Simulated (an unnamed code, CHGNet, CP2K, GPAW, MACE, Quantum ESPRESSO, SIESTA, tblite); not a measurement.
# Running void in ZrH (64 atoms) with SIESTA

How do the settings of SIESTA change the result for void in ZrH (64 atoms)? A plane-wave run serves as the yardstick.

Method: the method is named at each step, in SIESTA 5.4.2.

**1. Set-up**

The cell holds 64 atoms: 32 Zr and 32 H. Its edges and angles: a = 9.728 Å, b = 9.728 Å, c = 9.896 Å, α = 90.0°, β = 90.0°, γ = 90.0°. It derives from ZrH (P4_2/mmc (measured, COD)), repeated 3×3×2. P4_2/mmc (COD entry) ZrH (cell 3.243, 3.243, 4.948, 90, 90, 90), 3 x 3 x 2 conventional cells, the 4 Zr, 4 H nearest the centre removed; not relaxed, displaced by a Gaussian of 0.02 Å. Then every atom was moved at random, 0.03 Å r.m.s. a Cartesian component (hydrogen 0.6 of that). Nearest the centre at fractional (0.547, 0.545, 0.519): H55 at 2.75 Å, H41 at 2.82 Å, Zr62 at 3.01 Å, Zr37 at 3.10 Å, H39 at 3.12 Å, H35 at 3.23 Å, Zr43 at 3.41 Å, Zr34 at 3.50 Å.

The yardstick, on the same geometry:

* method: Kohn-Sham DFT, PBE, SSSP efficiency 1.3.0 pseudopotentials, plane waves (Quantum ESPRESSO 7.5); sssp-pbe-1.3.0-efficiency, cutoffs 45/360 Ry, Γ point
* r.m.s. force component: 0.3871 eV/Å
* longest force: 1.804 eV/Å
* pressure: -1.537 GPa
* time: 2.5 min on 2 MPI ranks of Arm Neoverse V1, shared host
* CPU time: 5 min

**2. PBE, DZP, shift 0.01 Ry, mesh 300 Ry**

Method: Kohn-Sham DFT, PBE, PseudoDojo 0.4.1 norm-conserving pseudopotentials (converted to PSML), numerical atomic orbitals (DZP), diagonalisation.

The .psml files are PseudoDojo norm-conserving potentials that we converted to this format, checked against plane waves on the same files for H, C, O, Si, Ge and Ca alone.

input.fdf

```
SystemLabel cell
NumberOfAtoms 64
NumberOfSpecies 2
%block ChemicalSpeciesLabel
  1 40 Zr
  2 1 H
%endblock ChemicalSpeciesLabel
LatticeConstant 1.0 Ang
%block LatticeVectors
  9.72840 0.00000 0.00000
  0.00000 9.72840 0.00000
  0.00000 0.00000 9.89600
%endblock LatticeVectors
PAO.BasisSize DZP
PAO.EnergyShift 0.01 Ry
XC.Functional GGA
XC.Authors PBE
MeshCutoff 300 Ry
%block kgrid_Monkhorst_Pack
  1 0 0 0.0
  0 1 0 0.0
  0 0 1 0.0
%endblock kgrid_Monkhorst_Pack
SolutionMethod diagon
OccupationFunction FD
ElectronicTemperature 580 K
SCF.Mixer.Method Pulay
SCF.Mixer.Weight 0.05
SCF.Mixer.History 8
SCF.Mix Hamiltonian
MaxSCFIterations 300
SCF.DM.Tolerance 1e-04
SCF.H.Tolerance 1.0e-3 eV
WriteForces T
Write.HirshfeldPop T
Write.VoronoiPop T
Write.DM F
Write.H F
XML.Write F
AtomicCoordinatesFormat Fractional
%block AtomicCoordinatesAndAtomicSpecies
  0.00108 0.15860 0.00074 1
  0.17021 0.00510 0.24977 1
  0.99916 0.99909 0.37764 2
  0.99966 0.00076 0.12661 2
  0.99849 0.16690 0.50167 1
  0.16191 0.00276 0.75132 1
  0.99897 0.00077 0.87361 2
  0.00169 0.99550 0.63110 2
  0.00543 0.50204 0.99918 1
  0.16140 0.33852 0.25361 1
  0.00109 0.33703 0.37279 2
  0.99639 0.32815 0.12715 2
  0.99834 0.50059 0.50007 1
  0.16271 0.33215 0.74604 1
  0.00238 0.34140 0.87369 2
  0.00126 0.33221 0.62571 2
  0.00164 0.83671 0.99855 1
  0.16307 0.66889 0.25249 1
  0.99460 0.66690 0.37675 2
  0.99960 0.66556 0.12246 2
  0.99143 0.83527 0.50393 1
  0.16475 0.66612 0.75356 1
  0.00120 0.66982 0.87090 2
  0.00069 0.66867 0.62542 2
  0.33163 0.16848 0.99708 1
  0.50613 0.00026 0.25051 1
  0.33254 0.00051 0.37512 2
  0.33317 0.99879 0.12567 2
  0.33168 0.17229 0.49938 1
  0.50210 0.00208 0.75020 1
  0.33097 0.99883 0.87743 2
  0.33578 0.00158 0.62070 2
  0.33467 0.49461 0.99836 1
  0.49255 0.32778 0.24226 1
  0.33391 0.33420 0.37928 2
  0.32968 0.33079 0.11797 2
  0.49593 0.33726 0.75046 1
  0.33088 0.33089 0.87715 2
  0.33203 0.33270 0.62229 2
  0.33379 0.83069 0.00053 1
  0.33119 0.66825 0.37219 2
  0.33261 0.66855 0.13026 2
  0.33637 0.82510 0.50069 1
  0.33363 0.66020 0.87646 2
  0.66372 0.16256 0.00141 1
  0.82256 0.00087 0.25132 1
  0.67248 0.99610 0.37873 2
  0.66338 0.99943 0.12387 2
  0.67067 0.16682 0.50126 1
  0.83192 0.00451 0.75078 1
  0.66438 0.99676 0.87343 2
  0.67135 0.00058 0.62317 2
  0.67419 0.49634 0.99720 1
  0.83497 0.33357 0.25340 1
  0.66699 0.33553 0.37326 2
  0.65989 0.33040 0.12601 2
[... 4 atom lines left out ...]
  0.66415 0.66810 0.12273 2
  0.66868 0.82994 0.51012 1
  0.82648 0.67469 0.75467 1
  0.67124 0.66921 0.87658 2
%endblock AtomicCoordinatesAndAtomicSpecies
```

On the command line:

```bash
OMP_NUM_THREADS=1 mpirun -np 2 siesta < input.fdf > output.txt
```

Log:

```text
Version         : 5.4.2
reinit: System Name:
reinit: System Label: cell
initatom: Reading input for the pseudopotentials and atomic orbitals ----------
Species number:   1 Atomic number:   40 Label: Zr
Species number:   2 Atomic number:    1 Label: H
Ground state valence configuration (from tables):   5s02  5p00  4d02  4f00
Ground state valence configuration (from tables):   1s01  2p00  3d00  4f00
---- Processing specs for species: Zr
GGA--PBE XC_GGA_X_PBE--XC_GGA_C_PBE pb
Semicore shell(s) with  8 electrons included in the valence for Zr
---- Processing specs for species: H
GGA--PBE XC_GGA_X_PBE--XC_GGA_C_PBE pb
Semicore shell(s): 4s 4p
Fallback to non-perturbative polarization scheme for Zr
Please see the manual if this is not desired in principle
Zr pseudopotential only contains V_ls up to l=2 -- lmxkb reset.
H pseudopotential only contains V_ls up to l=1 -- lmxkb reset.
Using PAO.SplitTailNorm
%block ChemicalSpeciesLabel
    1   40 Zr                      # Species index, atomic number, species label
    2    1 H                       # Species index, atomic number, species label
%endblock ChemicalSpeciesLabel
%block PAO.Basis                 # Define Basis set
Zr                    5                    # Species label, number of l-shells
 n=4   0   1                         # n, l, Nzeta
   3.170
   1.000
 n=5   0   2                         # n, l, Nzeta
   7.890      5.955
   1.000      1.000
 n=4   1   1                         # n, l, Nzeta
   3.633
   1.000
 n=5   1   1                         # n, l, Nzeta
   7.890
   1.000
 n=4   2   2                         # n, l, Nzeta
   6.204      4.343
   1.000      1.000
H                     1                    # Species label, number of l-shells
 n=1   0   2 P   1                   # n, l, Nzeta, Polarization, NzetaPol
   5.233      3.529
   1.000      1.000
%endblock PAO.Basis
coor:   Atomic-coordinates input format  =     Fractional
siesta: System type = bulk
initatomlists: Number of atoms, orbitals, and projectors:     64   768   736
siesta: ******************** Simulation parameters ****************************
Total number of electrons:   416.000000
Total ionic charge:   416.000000
 Kpoints in:            1 . Kpoints trimmed:            1
siesta: k-grid: Number of k-points = 1
siesta: k-points from Monkhorst-Pack grid
siesta: k-cutoff (effective) =     4.864 Ang
siesta: k-point supercell and displacements
siesta: k-grid:     1     0     0      0.000
siesta: k-grid:     0     1     0      0.000
siesta: k-grid:     0     0     1      0.000
                     ====================================
                        Single-point calculation
                     ====================================
outcell: Unit cell vectors (Ang):
        9.728400    0.000000    0.000000
        0.000000    9.728400    0.000000
        0.000000    0.000000    9.896000
outcell: Cell vector modules (Ang)   :    9.728400    9.728400    9.896000
outcell: Cell angles (23,13,12) (deg):     90.0000     90.0000     90.0000
outcell: Cell volume (Ang**3)        :    936.5749
Gamma-point calculation with interaction between periodic images
Gamma-point calculation with interaction between periodic images
Some features might not work optimally:
Some features might not work optimally:
e.g. DM initialization from atomic data
e.g. DM initialization from atomic data
new_DM -- step:     1
Initializing Density Matrix...
Attempting to read DM from file... Failed...
DM filled with atomic data:
InitMesh: MESH = 108 x 108 x 108 = 1259712
InitMesh: Mesh cutoff (required, used) =   300.000   329.178 Ry
stepf: Fermi-Dirac step function
        iscf     Eharris(eV)        E_KS(eV)     FreeEng(eV)     dDmax    Ef(eV) dHmax(eV)
   scf:    1   -44332.212810   -44542.773210   -44542.998639  1.679250 -4.550787 12.841967
   scf:    2   -44567.895416   -44558.290213   -44558.499455  0.118965 -4.579080  7.217815
   scf:    3   -44569.767005   -44564.700044   -44564.917650  0.061618 -4.637041  4.252507
   scf:    4   -44576.169490   -44570.757457   -44571.002230  0.048897 -4.732074  3.030376
   scf:    5   -44582.568227   -44577.503034   -44577.820416  0.071575 -4.916869  2.166043
   scf:    6   -44581.000203   -44579.657780   -44579.996314  0.052191 -5.019956  0.901396
[...]
scf:   26   -44580.033181   -44580.033156   -44580.382225  0.000124 -5.064008  0.000329
   scf:   27   -44580.033197   -44580.033177   -44580.382225  0.000105 -5.064039  0.000211
   scf:   28   -44580.033199   -44580.033188   -44580.382225  0.000064 -5.064064  0.000158
SCF Convergence by DM+H criterion
max |DM_out - DM_in|         :     0.0000644429
max |H_out - H_in|      (eV) :     0.0001581192
SCF cycle converged after 28 iterations
Using DM_out to compute the final energy and forces
siesta: E_KS(eV) =           -44580.0332
siesta: E_KS - E_eggbox =    -44580.0332
siesta: Atomic forces (eV/Ang):
     1   -0.196317    1.197466   -0.001059
     2   -0.524824   -0.129778    0.218199
     3   -0.073849    0.045255   -0.265914
     4   -0.093467   -0.166911    0.220136
     5   -0.063173   -0.166109   -0.163284
     6    1.031492   -0.194700   -0.163324
[...]
62    0.375006    0.263955   -0.319943
    63    0.183426   -0.256468   -0.055807
    64   -0.421184   -0.296467    0.120327
----------------------------------------
   Tot    0.003165   -0.007592    0.002408
----------------------------------------
   Max    1.779182
   Res    0.393066    sqrt( Sum f_i^2 / 3N )
----------------------------------------
   Max    1.779182    constrained
Stress tensor Voigt[x,y,z,yz,xz,xy] (kbar):       41.04       37.36       14.59       -0.44        2.89       -0.20
(Free)E + p*V (eV/cell)   -44598.5026
Target enthalpy (eV/cell)   -44580.3822
siesta: Program's energy decomposition (eV):
siesta: Ebs     =    -10896.025790
siesta: Eions   =     68876.080018
siesta: Ena     =     15228.866954
siesta: Ekin    =     13019.753751
siesta: Enl     =      4492.047432
siesta: DEna    =       549.556150
siesta: DUscf   =        24.436739
siesta: Ex      =     -8351.722251
siesta: Ec      =      -666.891946
siesta: Exc     =     -9018.614197
siesta: Eharris =    -44580.033199
siesta: Etot    =    -44580.033188
siesta: FreeEng =    -44580.382225
siesta: Final energy (eV):
siesta:  Band Struct. =  -10896.025790
siesta:       Kinetic =   13019.753751
siesta:       Hartree =    9058.959589
siesta:         Exch. =   -8351.722251
siesta:         Corr. =    -666.891946
siesta:   Exch.-corr. =   -9018.614197
siesta:  Ion-electron =  -34427.351025
siesta:       Ion-ion =  -23212.781306
siesta:         Total =  -44580.033188
siesta:         Fermi =      -5.064064
siesta: Stress tensor (static) (eV/Ang**3):
siesta:     0.025618   -0.000126    0.001802
siesta:    -0.000126    0.023316   -0.000276
siesta:     0.001802   -0.000276    0.009108
siesta: Cell volume =        936.574922 Ang**3
siesta: Pressure (static):
siesta:                Solid            Molecule  Units
siesta:          -0.00021072         -0.00016823  Ry/Bohr**3
siesta:          -0.01934749         -0.01544619  eV/Ang**3
siesta:         -30.99810253        -24.74752620  kBar
    Orbital volume contribution        =          47.714789 eV
    (Free)E + p_basis*V_orbitals       =      -44532.667436 eV
    (Free)Eharris+ p_basis*V_orbitals  =      -44532.667448 eV
Hirshfeld Atomic Populations:
Atom #   charge [q] valence [e]  Species
     1     0.142384   11.857616  Zr
     2     0.144999   11.855001  Zr
     3    -0.141762    1.141762  H
     4    -0.146342    1.146342  H
     5     0.124408   11.875592  Zr
     6     0.135214   11.864786  Zr
     7    -0.149838    1.149838  H
     8    -0.146981    1.146981  H
     9     0.141003   11.858997  Zr
    10     0.154415   11.845585  Zr
    11    -0.153392    1.153392  H
    12    -0.144784    1.144784  H
[...]
--------------------
 Total    -0.000023
Voronoi Atomic Populations:
Atom #   charge [q] valence [e]  Species
[...]
58    -0.278844    1.278844  H
[...]
60     0.246115   11.753885  Zr
    61    -0.228884    1.228884  H
    62     0.204794   11.795206  Zr
    63     0.223255   11.776745  Zr
    64    -0.244791    1.244791  H
--------------------
 Total    -0.000022
```

Banners, paths, timers and routine set-up lines are dropped from the logs unmarked, and long logs keep their key lines alone; longer cuts are marked.

Compared with the plane-wave run:

- r.m.s. force component: 0.3931 eV/Å
- r.m.s. difference of force components: 14.39 meV/Å
- longest difference of force vectors: 71.73 meV/Å
- force difference over r.m.s. force: 3.716 %
- slope of forces against the reference's: 1.015
- correlation of force components: 0.9994
- pressure: -3.1 GPa
- pressure difference: -1.563 GPa

Length of the force difference by element (eV/Å):

| element | atoms | mean | most |
| --- | --- | --- | --- |
| H | 32 | 0.013 | 0.028 |
| Zr | 32 | 0.029 | 0.072 |

The surroundings of the centre named in the set-up, nearest first, numbered as they follow in the input and with coordinates relative to it.

| atom | x | y | z | distance (Å) | bonds | Hirshfeld charge (e) | Fx | Fy | Fz (eV/Å) |
| --- | --- | --- | --- | --- | --- | --- | --- | --- | --- |
| H55 | 1.16 | -2.04 | -1.44 | 2.75 | 3 | -0.16 | -0.49 | 0.06 | 0.05 |
| H41 | -2.10 | 1.20 | -1.45 | 2.82 | 2 | -0.18 | -0.04 | 0.03 | 0.07 |
| Zr62 | 1.18 | 2.77 | -0.08 | 3.01 | 2 | 0.15 | 0.38 | 0.26 | -0.32 |
| Zr37 | -0.50 | -2.02 | 2.29 | 3.10 | 3 | 0.21 | 0.11 | -0.09 | -0.29 |
| H39 | -2.09 | -2.07 | 1.03 | 3.12 | 3 | -0.16 | 0.14 | 0.38 | 0.20 |
| H35 | -2.08 | -2.05 | -1.38 | 3.23 | 3 | -0.15 | 0.08 | 0.40 | -0.32 |
| Zr43 | -2.05 | 2.72 | -0.18 | 3.41 | 3 | 0.18 | -0.68 | 0.17 | -0.41 |
| Zr34 | -0.53 | -2.12 | -2.74 | 3.50 | 4 | 0.24 | 0.52 | -0.24 | 0.85 |
| Zr63 | 2.72 | 1.26 | 2.34 | 3.80 | 3 | 0.14 | 0.18 | -0.26 | -0.06 |
| Zr49 | 1.20 | -3.68 | -0.17 | 3.88 | 3 | 0.13 | -0.07 | 0.56 | -0.21 |
| H64 | 1.21 | 1.21 | 3.54 | 3.93 | 3 | -0.16 | -0.42 | -0.30 | 0.12 |
| Zr60 | 2.81 | 1.15 | -2.65 | 4.03 | 3 | 0.17 | -1.25 | 0.35 | -0.81 |

Forces lie 3.7 % from the reference's.

**3. PBE, SZP, shift 0.01 Ry, mesh 300 Ry**

Method: Kohn-Sham DFT, PBE, PseudoDojo 0.4.1 norm-conserving pseudopotentials (converted to PSML), numerical atomic orbitals (SZP), diagonalisation.

input.fdf, as its differences from that of step 2:

```diff
@@ -13,3 +13,3 @@
 %endblock LatticeVectors
-PAO.BasisSize DZP
+PAO.BasisSize SZP
 PAO.EnergyShift 0.01 Ry
```

On the command line:

```bash
OMP_NUM_THREADS=1 siesta < input.fdf > output.txt
```

Log:

```text
Version         : 5.4.2
reinit: System Name:
reinit: System Label: cell
initatom: Reading input for the pseudopotentials and atomic orbitals ----------
Species number:   1 Atomic number:   40 Label: Zr
Species number:   2 Atomic number:    1 Label: H
Ground state valence configuration (from tables):   5s02  5p00  4d02  4f00
[... lines left out ...]
        iscf     Eharris(eV)        E_KS(eV)     FreeEng(eV)     dDmax    Ef(eV) dHmax(eV)
[... lines left out ...]
SCF Convergence by DM+H criterion
[... lines left out ...]
SCF cycle converged after 24 iterations
[... lines left out ...]
   Max    1.763636
[... lines left out ...]
   Max    1.763636    constrained
Stress tensor Voigt[x,y,z,yz,xz,xy] (kbar):       31.68       27.87        3.84       -0.76        3.01       -0.16
[... lines left out ...]
siesta: FreeEng =    -44573.769373
[... lines left out ...]
siesta:         Fermi =      -5.055563
[... lines left out ...]
siesta:          -0.00014364         -0.00008635  Ry/Bohr**3
siesta:          -0.01318843         -0.00792864  eV/Ang**3
siesta:         -21.13018879        -12.70307523  kBar
    Orbital volume contribution        =          39.359389 eV
    (Free)E + p_basis*V_orbitals       =      -44534.409984 eV
    (Free)Eharris+ p_basis*V_orbitals  =      -44534.410034 eV
Hirshfeld Atomic Populations:
Atom #   charge [q] valence [e]  Species
     1     0.137656   11.862344  Zr
     2     0.141311   11.858689  Zr
     3    -0.137521    1.137521  H
     4    -0.141679    1.141679  H
     5     0.120690   11.879310  Zr
[...]
7    -0.144817    1.144817  H
[...]
--------------------
 Total    -0.000030
Voronoi Atomic Populations:
Atom #   charge [q] valence [e]  Species
[...]
61    -0.230941    1.230941  H
    62     0.210250   11.789750  Zr
    63     0.222902   11.777098  Zr
    64    -0.247122    1.247122  H
--------------------
 Total    -0.000029
```

Numbers from this run, and their distance from the reference:

| Item | Value |
| --- | --- |
| r.m.s. force component | 0.4108 eV/Å |
| r.m.s. difference of force components | 45.51 meV/Å |
| longest difference of force vectors | 240.5 meV/Å |
| force difference over r.m.s. force | 11.75 % |
| slope of forces against the reference's | 1.056 |
| correlation of force components | 0.9952 |
| pressure | -2.113 GPa |
| pressure difference | -0.5761 GPa |

This is a coarse setting, run to see what it loses.

Against the first run (3.7 %), the force difference from the reference is 12 %, with 544 basis functions against 768: the smaller basis costs accuracy.

(Continued in part 2 of 2.)

[Also dropped from logs without a mark: logging warnings of Python, and SIESTA's first energy breakdown and zero terms.]

[Logs are printed without paths, hosts, clocks, repeated set-up lines and the standing remarks that a program may print on its own settings, such as how far it seeks lower states.]

[Hosts, paths, dates, database ids (printed as entryN), source tags and the programs' standing remarks are cut or masked in the printed files.]

[In the cut log the line «Semicore shell(s)» belongs to another species than the heading above it.]
